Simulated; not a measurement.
Records of electronic-structure calculations.

```xyz
5
Lattice="3.762 -3.759 0.000 3.261 3.265 0.000 0.000 0.000 4.615" Properties=species:S:1:pos:R:3 pbc="T T T" subject="How KHgClF2 (model structure) absorbs and reflects light" method="DFT, PBE, plane-wave PAW, default files, scalar-relativistic, independent-particle optical response without local fields (and 2 further levels or steps)" program="unnamed code" settings_of_one_run="response mesh 6×6×6, line width 0.2 eV, cutoff 420 eV, fixed occupations, geometry relaxed" cost="3 runs, 7.4 min in all on 2 threads of AMD EPYC 7571, shared host (the runs of this entry)" notes="The structure was built from a prototype and need not be the compound’s stable phase. Excitons and phonon-assisted transitions are missing, and so are local fields; PBE gaps are as a rule too small, which pulls the onset down and ε∞ up, while the missing spin-orbit coupling works the other way with such heavy atoms. The gap is indirect (0.35 eV), so absorption without phonons can begin only at the direct gap of 2.09 eV. Distinct maxima of Im ε, read by a parabola through the highest points, lie at 4.09 eV (4.9), 8.73 eV (2.8), 11.37 eV (1.9) and 20.92 eV (2.1) for E ∥ x or y. Through 1 µm of it, D65 light comes out orange (x = 0.580, y = 0.409; 22 % transmitted). A larger true gap would move the edge to shorter wavelengths and change the colour." gap_on_the_path="0.347 eV" least_direct_gap_on_the_path="2.09 eV" electronic_dielectric_constant_eps_infinity_mean_over_x_y_and_z_by_symmetry_where_fewer_were_run_independent_particles="3.58" absorption_onset_first_axis_alpha_over_1e4_cm_minus1_or_the_direct_gap_if_that_lies_higher="2.10 eV" main_peak_of_im_epsilon_first_axis="4.09 eV" centre_of_weight_of_the_strongest_loss_peak_in_the_window_first_axis="23.7 eV" photocurrent_from_vertical_transitions_in_a_film_500_nm_thick_on_a_perfect_mirror_two_passes_am1p5g_no_front_reflection_all_carriers_collected="11.8 mA/cm²"
Hg    3.512   -0.247    0.000
K     0.000    0.000    2.308
Cl    1.631    1.633    0.000
F     1.881   -1.880    0.000
F     3.512   -0.247    2.308
```

[Logs are printed without paths, hosts, clocks, repeated set-up lines and the standing remarks that a program may print on its own settings, such as how far it seeks lower states.]

[Hosts, paths, dates, database ids (printed as entryN), source tags and the programs' standing remarks are cut or masked in the printed files.]
